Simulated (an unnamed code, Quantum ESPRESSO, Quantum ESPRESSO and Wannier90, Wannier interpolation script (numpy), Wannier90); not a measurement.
## Berry curvature and Hall response of FeO

Aim: the intrinsic anomalous Hall and Nernst conductivities of FeO, and how far they are converged.

Main program and level: Quantum ESPRESSO and Wannier90; PBEsol, plane waves, spinors with spin–orbit coupling; Wannier interpolation.

The database entry behind the starting cell differs from later determinations by our own check (inexact against later determinations), so it need not match the best structure at ambient conditions.

### Step 1. Starting point

The structure is cubic, space group Fm-3m (No. 225). Conventional cell: a = 4.311 Å, b = 4.311 Å, c = 4.311 Å, α = 90.00°, β = 90.00°, γ = 90.00°. Fe has 6 O at 2.16 Å nearest. Nearest to O lie 6 Fe at 2.16 Å. Farther neighbours and most contacts between anions are not listed.

Structure file:

```cif
data_structure
_symmetry_space_group_name_H-M 'P 1'
_symmetry_Int_Tables_number 1
_cell_length_a 3.0482
_cell_length_b 3.0482
_cell_length_c 3.0482
_cell_angle_alpha 60.000
_cell_angle_beta 60.000
_cell_angle_gamma 60.000
_cell_volume 20.03
loop_
_atom_site_label
_atom_site_type_symbol
_atom_site_fract_x
_atom_site_fract_y
_atom_site_fract_z
_atom_site_occupancy
Fe1 Fe 0.00000 0.00000 0.00000 1
O2 O 0.50000 0.50000 0.50000 1
```

The cell is taken from the Crystallography Open Database. 

### Step 2. Self-consistent run

Without spin–orbit coupling the anomalous Hall conductivity of a collinear magnet vanishes, so the run uses two-component states. It also sets the energy scale for the windows of the Wannier step. With the coupling on, the direction of the moments lowers the symmetry and decides which components may be finite.

Starting order: parallel moments, majority spin along (0.00, 0.00, 1.00).

File scf.in:

```
&control
  calculation = 'scf', prefix = 'w', outdir = './tmp', pseudo_dir = './pseudo'
/
&system
  ibrav = 0, nat = 2, ntyp = 2
  ecutwfc = 77
  occupations = 'smearing', smearing = 'fd', degauss = 0.003675
  nbnd = 31
  noncolin = .true., lspinorb = .true.
  starting_magnetization(1) = 0.375, angle1(1) = 0.0000, angle2(1) = 0.0000
/
&electrons
  conv_thr = 1e-09, mixing_beta = 0.4, mixing_mode = 'plain', electron_maxstep = 100
/
CELL_PARAMETERS angstrom
 0.00000000 2.15540000 2.15540000
 2.15540000 0.00000000 2.15540000
 2.15540000 2.15540000 0.00000000
ATOMIC_SPECIES
 Fe 1.0 Fe.upf
 O 1.0 O.upf
ATOMIC_POSITIONS crystal
 Fe 0.00000000 0.00000000 0.00000000
 O 0.50000000 0.50000000 0.50000000
K_POINTS automatic
 8 8 8 0 0 0
```

Started as:

```console
$ OMP_NUM_THREADS=1 mpirun -n 2 pw.x -nk 2 -in scf.in > scf.out
```

The log of the run:

```text
[excerpt: banner, timings and solver notes left out]
Program PWSCF v.7.5 starts
     bravais-lattice index     =            0
     lattice parameter (alat)  =       5.7603  a.u.
     unit-cell volume          =     135.1482 (a.u.)^3
     number of atoms/cell      =            2
     number of atomic types    =            2
     number of electrons       =        22.00
     number of Kohn-Sham states=           31
     kinetic-energy cutoff     =      77.0000  Ry
     charge density cutoff     =     308.0000  Ry
     scf convergence threshold =      1.0E-09
     mixing beta               =       0.4000
     number of iterations used =            8  plain     mixing
     Exchange-correlation= PBESOL
                           (   1   4  10   8   0   0   0)
     Noncollinear calculation with spin-orbit
     celldm(1)=   5.760255  celldm(2)=   0.000000  celldm(3)=   0.000000
     celldm(4)=   0.000000  celldm(5)=   0.000000  celldm(6)=   0.000000
     crystal axes: (cart. coord. in units of alat)
               a(1) = (   0.000000   0.707107   0.707107 )
               a(2) = (   0.707107   0.000000   0.707107 )
               a(3) = (   0.707107   0.707107   0.000000 )
     reciprocal axes: (cart. coord. in units 2 pi/alat)
               b(1) = ( -0.707107  0.707107  0.707107 )
               b(2) = (  0.707107 -0.707107  0.707107 )
               b(3) = (  0.707107  0.707107 -0.707107 )
     PseudoPot. # 1 for Fe read from file:
     ./pseudo/Fe.upf
     Pseudo is Norm-conserving + core correction, Zval = 16.0
     Generated using ONCVPSP code by D. R. Hamann
     PseudoPot. # 2 for O  read from file:
     ./pseudo/O.upf
     Pseudo is Norm-conserving + core correction, Zval =  6.0
     Generated using ONCVPSP code by D. R. Hamann
     atomic species   valence    mass     pseudopotential
     Fe               16.00     1.00000     Fe( 1.00)
     O                 6.00     1.00000     O ( 1.00)
     16 Sym. Ops., with inversion, found
   Cartesian axes
     site n.     atom                  positions (alat units)
         1        Fe     tau(   1) = (   0.0000000   0.0000000   0.0000000  )
         2        O      tau(   2) = (   0.7071068   0.7071068   0.7071068  )
     number of k points=    59  Fermi-Dirac smearing, width (Ry)=  0.0037
                       cart. coord. in units 2pi/alat
        k(    1) = (   0.0000000   0.0000000   0.0000000), wk =   0.0019531
        k(    2) = (   0.0883883   0.0883883  -0.0883883), wk =   0.0156250
[... cut ...]
          k = 0.5303-0.0000-0.3536 (  1550 PWs)   bands (ev):
   -75.0113 -71.1692 -41.9486 -41.4606 -40.8151 -37.6953 -37.2040 -36.8159
    -4.9619  -4.3624   6.8046   7.6352   7.6805   7.9428   8.4668   9.2671
    11.1940  11.2422  11.7802  11.9382  13.2569  14.5626  14.6690  15.2452
    15.7344  16.7646  21.5630  22.4744  22.6071  23.3242  23.6864
          k = 0.1768-0.0000-0.7071 (  1546 PWs)   bands (ev):
   -75.0107 -71.1685 -41.9407 -41.4828 -40.8059 -37.6860 -37.2323 -36.8045
    -4.9871  -4.3731   7.1324   7.6989   8.3798   8.3854   9.2600   9.3867
    10.6240  11.4366  11.5632  11.6278  12.1709  13.2725  15.1753  15.3447
    15.5418  15.9892  20.5091  21.6827  23.0264  23.6918  24.1637
          k =-0.0000-0.7071 0.1768 (  1546 PWs)   bands (ev):
   -75.0107 -71.1685 -41.9518 -41.4596 -40.8188 -37.6992 -37.2025 -36.8203
    -4.9871  -4.3731   7.1325   7.6992   8.3797   8.3853   9.2613   9.3849
    10.6245  11.4136  11.5949  11.6203  12.1692  13.2740  15.1814  15.3226
    15.5565  15.9894  20.5091  21.6827  23.0264  23.6921  24.1636
          k =-0.0000-0.7071 0.3536 (  1564 PWs)   bands (ev):
   -75.0109 -71.1687 -41.9519 -41.4602 -40.8191 -37.6994 -37.2034 -36.8208
    -4.9286  -4.3187   7.5714   7.5797   7.7281   8.2938   8.3088   8.8854
    11.3414  11.3946  11.4378  11.6247  12.6635  14.4843  14.5358  15.3243
    15.6134  16.3336  21.8186  23.0385  23.2600  23.2860  24.1139
     the Fermi energy is    14.5662 ev
!    total energy              =    -283.33796101 Ry
     estimated scf accuracy    <          3.8E-10 Ry
     smearing contrib. (-TS)   =      -0.00095771 Ry
     internal energy E=F+TS    =    -283.33700330 Ry
     The total energy is F=E-TS. E is the sum of the following terms:
     one-electron contribution =    -124.66079134 Ry
     hartree contribution      =      74.89393377 Ry
     xc contribution           =     -43.54258971 Ry
     ewald contribution        =    -190.02755602 Ry
     total magnetization       =    -0.00    -0.00     4.00 Bohr mag/cell
     absolute magnetization    =     4.01 Bohr mag/cell
     convergence has been achieved in  10 iterations
     XML data file, charge density, pseudopotentials, collected wavefunctions
     Called by init_run:
     Called by electrons:
     Called by c_bands:
     Called by *egterg:
     Called by h_psi:
                                        0.00s GPU  (    1120 calls)
     General routines
     Parallel routines
=------------------------------------------------------------------------------=
   JOB DONE.
=------------------------------------------------------------------------------=
=------------------------------------------------------------------------------=
   JOB DONE.
=------------------------------------------------------------------------------=
```

Elapsed: 27 s, on 2 MPI ranks of Intel Xeon 6975P-C (Granite Rapids), shared host.

This step gave:

```yaml
fermi_energy: 14.57 eV
magnetization: 0, 0, 4 μB
absolute_magnetization: 4.01 μB
```

Spin moment in the sphere by atom:

| atom | x (μB) | y (μB) | z (μB) | size |
| --- | --- | --- | --- | --- |
| Fe1 | 0.00 | 0.00 | 3.45 | 3.45 |
| O2 | 0.00 | 0.00 | 0.32 | 0.32 |

The run ends ferromagnetic, in the typed pattern.

### Step 3. States along a path

A path that lies mostly off the mesh serves as the test of the interpolation.

File bands.in:

```
&control
  calculation = 'bands', prefix = 'w', outdir = './tmp', pseudo_dir = './pseudo', verbosity = 'low'
/
&system
  ibrav = 0, nat = 2, ntyp = 2
  ecutwfc = 77
  occupations = 'smearing', smearing = 'fd', degauss = 0.003675
  nbnd = 31
  noncolin = .true., lspinorb = .true.
  starting_magnetization(1) = 0.375, angle1(1) = 0.0000, angle2(1) = 0.0000
/
&electrons
  conv_thr = 1e-09, mixing_beta = 0.4, mixing_mode = 'plain', electron_maxstep = 100, diago_full_acc = .true.
/
CELL_PARAMETERS angstrom
 0.00000000 2.15540000 2.15540000
 2.15540000 0.00000000 2.15540000
 2.15540000 2.15540000 0.00000000
ATOMIC_SPECIES
 Fe 1.0 Fe.upf
 O 1.0 O.upf
ATOMIC_POSITIONS crystal
 Fe 0.00000000 0.00000000 0.00000000
 O 0.50000000 0.50000000 0.50000000
K_POINTS crystal_b
6
 0.00000000 0.00000000 0.00000000 10
 0.50000000 0.00000000 0.50000000 10
 0.62500000 0.25000000 0.62500000 10
 0.37500000 0.37500000 0.75000000 10
 0.00000000 0.00000000 0.00000000 10
 0.50000000 0.50000000 0.50000000 10
```

Started as:

```console
$ OMP_NUM_THREADS=1 mpirun -n 2 pw.x -nk 2 -in bands.in > bands.out
```

The log of the run:

```text
[excerpt: banner, timings and solver notes left out]
[banner, memory and clock lines left out]
     bravais-lattice index     =            0
     lattice parameter (alat)  =       5.7603  a.u.
     unit-cell volume          =     135.1482 (a.u.)^3
     number of atoms/cell      =            2
     number of atomic types    =            2
     number of electrons       =        22.00
     number of Kohn-Sham states=           31
     kinetic-energy cutoff     =      77.0000  Ry
     charge density cutoff     =     308.0000  Ry
     Exchange-correlation= PBESOL
[...]
11.2987  11.3026  11.8635  14.0109  14.0217  14.9416  14.9547  15.1112
    17.2648  17.2700  18.3527  18.8601  22.8707  23.9332  26.8829
          k = 0.3536 0.3536 0.3536 (  1538 PWs)   bands (ev):
   -75.0127 -71.1706 -41.9413 -41.4616 -40.8059 -37.6867 -37.2057 -36.8040
    -5.0021  -4.4284   5.6101   6.3739   7.7324   7.7400   9.2893   9.2919
    11.3196  11.3237  11.9005  14.0599  14.0708  14.9718  14.9850  15.1731
    17.3212  17.3262  18.3696  18.8457  22.8206  23.8957  26.7836
     XML data file, pseudopotentials, collected wavefunctions
                                        0.00s GPU  (    1051 calls)
                                        0.00s GPU  (    1051 calls)
```

Wall time 14 s (2 MPI ranks).

### Step 4. Non-self-consistent run

This interface needs every point of a uniform mesh, without symmetry, and many empty states for the outer window.

File nscf.in:

```
&control
  calculation = 'nscf', prefix = 'w', outdir = './tmp', pseudo_dir = './pseudo', verbosity = 'low'
/
&system
  ibrav = 0, nat = 2, ntyp = 2
  ecutwfc = 77
  occupations = 'smearing', smearing = 'fd', degauss = 0.003675
  nbnd = 40
  noncolin = .true., lspinorb = .true.
  starting_magnetization(1) = 0.375, angle1(1) = 0.0000, angle2(1) = 0.0000
  nosym = .true., noinv = .true.
/
&electrons
  conv_thr = 1e-09, mixing_beta = 0.4, mixing_mode = 'plain', electron_maxstep = 100, diago_full_acc = .true.
/
CELL_PARAMETERS angstrom
 0.00000000 2.15540000 2.15540000
 2.15540000 0.00000000 2.15540000
 2.15540000 2.15540000 0.00000000
ATOMIC_SPECIES
 Fe 1.0 Fe.upf
 O 1.0 O.upf
ATOMIC_POSITIONS crystal
 Fe 0.00000000 0.00000000 0.00000000
 O 0.50000000 0.50000000 0.50000000
K_POINTS crystal
216
 0.0000000000 0.0000000000 0.0000000000 0.00462963
 0.0000000000 0.0000000000 0.1666666667 0.00462963
 0.0000000000 0.0000000000 0.3333333333 0.00462963
 ... (the rest of the uniform mesh)
```

Started as:

```console
$ OMP_NUM_THREADS=1 mpirun -n 2 pw.x -nk 2 -in nscf.in > nscf.out
```

The log of the run:

```text
[excerpt: banner, timings and solver notes left out]
[banner, memory and clock lines left out]
     bravais-lattice index     =            0
     lattice parameter (alat)  =       5.7603  a.u.
     unit-cell volume          =     135.1482 (a.u.)^3
     number of atoms/cell      =            2
     number of atomic types    =            2
     number of electrons       =        22.00
     number of Kohn-Sham states=           40
     kinetic-energy cutoff     =      77.0000  Ry
     charge density cutoff     =     308.0000  Ry
[...]
new r_m :   0.2917 (alat units)  1.6802 (a.u.) for type    2
     The potential is recalculated from file :
     ./tmp/w.save/charge-density
     Starting wfcs are   28 randomized atomic wfcs +   12 random wfcs
     Band Structure Calculation
     End of band structure calculation
     Number of k-points >= 100: set verbosity='high' to print the bands.
     the Fermi energy is    14.5668 ev
     (compare with:    14.5662 eV, computed in scf)
     XML data file, pseudopotentials, collected wavefunctions
                                        0.00s GPU  (    3349 calls)
                                        0.00s GPU  (    3349 calls)
```

Run time: 70 s. Hardware: 2 MPI ranks; 2.3 min of CPU time.

### Step 5. The interface to Wannier90

Overlaps between neighbouring points give spreads and the position operator; the spin matrices serve the spin current.

File pw2wan.in:

```
&inputpp
  outdir = './tmp', prefix = 'w', seedname = 'w'
  write_mmn = .true., write_amn = .true., write_spn = .true., spn_formatted = .true.
/
```

Started as:

```console
$ OMP_NUM_THREADS=1 mpirun -n 2 pw2wannier90.x -in pw2wan.in > pw2wannier90.out
```

The log of the run:

```text
[excerpt: banner, timings and solver notes left out]
[banner, memory and clock lines left out]
     Reading nscf_save data
     ./tmp/w.save/
     IMPORTANT: XC functional enforced from input :
     Exchange-correlation= PBESOL
                           (   1   4  10   8   0   0   0)
     Any further DFT definition will be discarded
     Please, verify this is what you really want
     Check: negative core charge=   -0.000001
     Reading collected, re-writing distributed wavefunctions
      Spin CASE ( non-collinear )
  Wannier mode is: standalone
  -----------------
[...]
0.000000    0.000000    0.000000  0  1  1    1.000000
[... cut ...]
  *** Compute  A projections
  Number of local k points =      216
  AMN calculated
  ---------------
  *** Compute  M
  ---------------
  Number of local k points =      216
  MMN calculated
  ------------------
  *** Compute  Spin
  ------------------
  Number of local k points =      216
  SPIN calculated
  *** Orbital terms are not computed
  *** SHC terms are not computed
  ----------------
  *** Write bands
  ----------------
  *** Plot info is not printed
  *** Parity info is not printed
  ------------
  *** Stop pp
  ------------
     Internal routines:
     Internal routines:
```

Elapsed: 25 s, on 2 MPI ranks.

### Step 6. Wannier90

The subspace is chosen for smoothness across the zone with the frozen states kept; with no localisation steps the functions are the projections of the trial orbitals on that subspace.

File w.win:

```
num_wann = 20
num_bands = 32
exclude_bands = 1-8
dis_win_max = 35.12
dis_froz_max = 15.11
dis_num_iter = 40
dis_conv_tol = 1e-7
dis_mix_ratio = 0.8
num_iter = 0
conv_tol = 1e-6
conv_window = 4
num_print_cycles = 50
guiding_centres = true
spinors = true
spn_formatted = true
write_u_matrices = true
begin projections
f=0.000000,0.000000,0.000000:s;d
f=0.500000,0.500000,0.500000:s;p
end projections
begin unit_cell_cart
ang
 0.00000000 2.15540000 2.15540000
 2.15540000 0.00000000 2.15540000
 2.15540000 2.15540000 0.00000000
end unit_cell_cart
begin atoms_frac
Fe 0.00000000 0.00000000 0.00000000
O 0.50000000 0.50000000 0.50000000
end atoms_frac
mp_grid = 6 6 6
begin kpoints
 0.0000000000 0.0000000000 0.0000000000
 0.0000000000 0.0000000000 0.1666666667
 0.0000000000 0.0000000000 0.3333333333
 ... (the rest of the uniform mesh)
end kpoints
```

Started as:

```console
$ OMP_NUM_THREADS=1 mpirun -n 2 wannier90.x w > wannier90.out
```

The log of the run:

```text
[excerpt: banners, tables of k-points and intermediate centres left out]
                                    SYSTEM
                                    ------
                              Lattice Vectors (Ang)
                    a_1     0.000000   2.155400   2.155400
                    a_2     2.155400   0.000000   2.155400
                    a_3     2.155400   2.155400   0.000000
                   Unit Cell Volume:      20.02690  (Ang^3)
                        Reciprocal-Space Vectors (Ang^-1)
                    b_1    -1.457545   1.457545   1.457545
                    b_2     1.457545  -1.457545   1.457545
                    b_3     1.457545   1.457545  -1.457545
 *----------------------------------------------------------------------------*
 |   Site       Fractional Coordinate          Cartesian Coordinate (Ang)     |
 +----------------------------------------------------------------------------+
 | fe   1   0.00000   0.00000   0.00000   |    0.00000   0.00000   0.00000    |
 | o    1   0.50000   0.50000   0.50000   |    2.15540   2.15540   2.15540    |
 *----------------------------------------------------------------------------*
                                ------------
                                K-POINT GRID
                                ------------
             Grid size =  6 x  6 x  6      Total points =  216
 *---------------------------------- MAIN ------------------------------------*
 |  Number of Wannier Functions               :                20             |
 |  Number of Objective Wannier Functions     :                20             |
 |  Number of input Bloch states              :                32             |
[... cut ...]
[... further iterations ...]
             <<<      Delta < 1.000E-07  over  3 iterations     >>>
             <<< Disentanglement convergence criteria satisfied >>>
        Final Omega_I    12.40389380 (Ang^2)
 +----------------------------------------------------------------------------+
 Writing checkpoint file w.chk... done
 *------------------------------- WANNIERISE ---------------------------------*
[... further iterations ...]
 | Iter  Delta Spread     RMS Gradient      Spread (Ang^2)  |<-- CONV
 +--------------------------------------------------------------------+<-- CONV
 Initial State
      0     0.154E+02     0.0000000000       15.3808818495  <-- CONV
 Final State
  WF centre and spread    1  (  0.000000, -0.000000, -0.000000 )     2.00047725
  WF centre and spread    2  (  0.000000, -0.000000,  0.000000 )     2.07638218
  WF centre and spread    3  ( -0.000000, -0.000000, -0.000000 )     0.47569640
  WF centre and spread    4  (  0.000000,  0.000000, -0.000000 )     0.49878382
  WF centre and spread    5  (  0.000000, -0.000000,  0.000000 )     0.52513033
  WF centre and spread    6  (  0.000000, -0.000000, -0.000000 )     0.65367117
  WF centre and spread    7  (  0.000000, -0.000000,  0.000000 )     0.52513033
  WF centre and spread    8  (  0.000000, -0.000000, -0.000000 )     0.65367117
  WF centre and spread    9  ( -0.000000, -0.000000, -0.000000 )     0.47570226
  WF centre and spread   10  (  0.000000, -0.000000,  0.000000 )     0.49871326
  WF centre and spread   11  (  0.000000, -0.000000, -0.000000 )     0.52515048
  WF centre and spread   12  (  0.000000,  0.000000, -0.000000 )     0.65370359
  WF centre and spread   13  (  2.155400,  2.155400,  2.155400 )     0.57733657
  WF centre and spread   14  (  2.155400,  2.155400,  2.155400 )     0.59925239
  WF centre and spread   15  (  2.155400,  2.155400,  2.155400 )     0.79898212
  WF centre and spread   16  (  2.155400,  2.155400,  2.155400 )     0.74835244
  WF centre and spread   17  (  2.155400,  2.155400,  2.155400 )     0.79898229
  WF centre and spread   18  (  2.155400,  2.155400,  2.155400 )     0.74839078
  WF centre and spread   19  (  2.155400,  2.155400,  2.155400 )     0.79898229
  WF centre and spread   20  (  2.155400,  2.155400,  2.155400 )     0.74839078
  Sum of centres and spreads ( 17.243200, 17.243200, 17.243200 )    15.38088189
         Spreads (Ang^2)       Omega I      =    12.403893800
        ================       Omega D      =     0.000010383
                               Omega OD     =     2.976977666
    Final Spread (Ang^2)       Omega Total  =    15.380881850
 Writing checkpoint file w.chk... done
 *---------------------------------------------------------------------------*
 |                               PLOTTING                                    |
 *---------------------------------------------------------------------------*
 All done: wannier90 exiting
```

This step gave:

```yaml
gauge_invariant_spread: 12.40 Å²
diagonal_spread: 1.04e-5 Å²
off_diagonal_spread: 2.977 Å²
total_spread: 15.38 Å²
```

(Part 1 of 3 ends here.)

[Logs and program files are shortened in this print: banners, set-up blocks, solver, clock and traceback lines can be left out without a mark of their own.]

[Logs are printed without paths, hosts, clocks, repeated set-up lines and the standing remarks that a program may print on its own settings, such as how far it seeks lower states.]

[Hosts, paths, dates, database ids (printed as entryN), source tags and the programs' standing remarks are cut or masked in the printed files.]

[Where a cell is said to come from a database of computed structures, the database is the Materials Project.]

[Lattice constants of own cells that a recipe calls measured were typed without a cited source.]
